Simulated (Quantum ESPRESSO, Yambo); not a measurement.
An input for Yambo 5.3.0 (BN (P6_3/mmc)):

```
HF_and_locXC
gw0
dyson
ppa
em1d
rim_cut
RandQpts= 1000000
RandGvec= 59 RL
EXXRLvcs= 72 Ry
VXCRLvcs= 288 Ry
Chimod= "HARTREE"
% BndsRnXp
 1 | 182 |
%
NGsBlkXp= 17 Ry
% LongDrXp
 1 | 1 | 1 |
%
% GbndRnge
 1 | 182 |
%
DysSolver= "n"
ExtendOut
PPAPntXp= 27.21138 eV
% QPkrange
 14 | 14 | 7 | 10 |
 7 | 7 | 7 | 10 |
 1 | 1 | 7 | 10 |
%
QpgFull
```

```sh
OMP_NUM_THREADS=1 mpirun -n 4 yambo -F gw6.in -J gw6,gw2_W -C gw6 > gw6.log
```

The stored states that it reads are on a 6×6×2 mesh. The structure is hexagonal, space group P6_3/mmc (No. 194). Conventional cell: a = 2.504 Å, b = 2.504 Å, c = 6.661 Å, α = 90.00°, β = 90.00°, γ = 120.00°. B has 3 N at 1.45 Å nearest. N has 3 B at 1.45 Å nearest. Farther neighbours and most contacts between anions are not listed.

Q: Estimate wall time and host memory on 4 MPI ranks of Intel Xeon Platinum 8259CL at 2.50GHz (Skylake/Cascade Lake), shared host.

It took 8.5 min; on shared hardware allow 4.3 min to 17 min. Peak host memory was 1.7 GiB.

The screening grows as filled bands × empty bands × pairs of k points, times the square of the screening basis for the matrix.

[Paths, hosts, dates, memory and timing lines, banners, echoed tables and standing remarks are left out of the program output.]

[Logs are printed without paths, hosts, clocks, repeated set-up lines and the standing remarks that a program may print on its own settings, such as how far it seeks lower states.]

[Runs of the session that timed out or met a known fault of the program may be left out.]

[Hosts, paths, dates, database ids (printed as entryN), source tags and the programs' standing remarks are cut or masked in the printed files.]

[This study's Quantum ESPRESSO runs used version 7.5.]
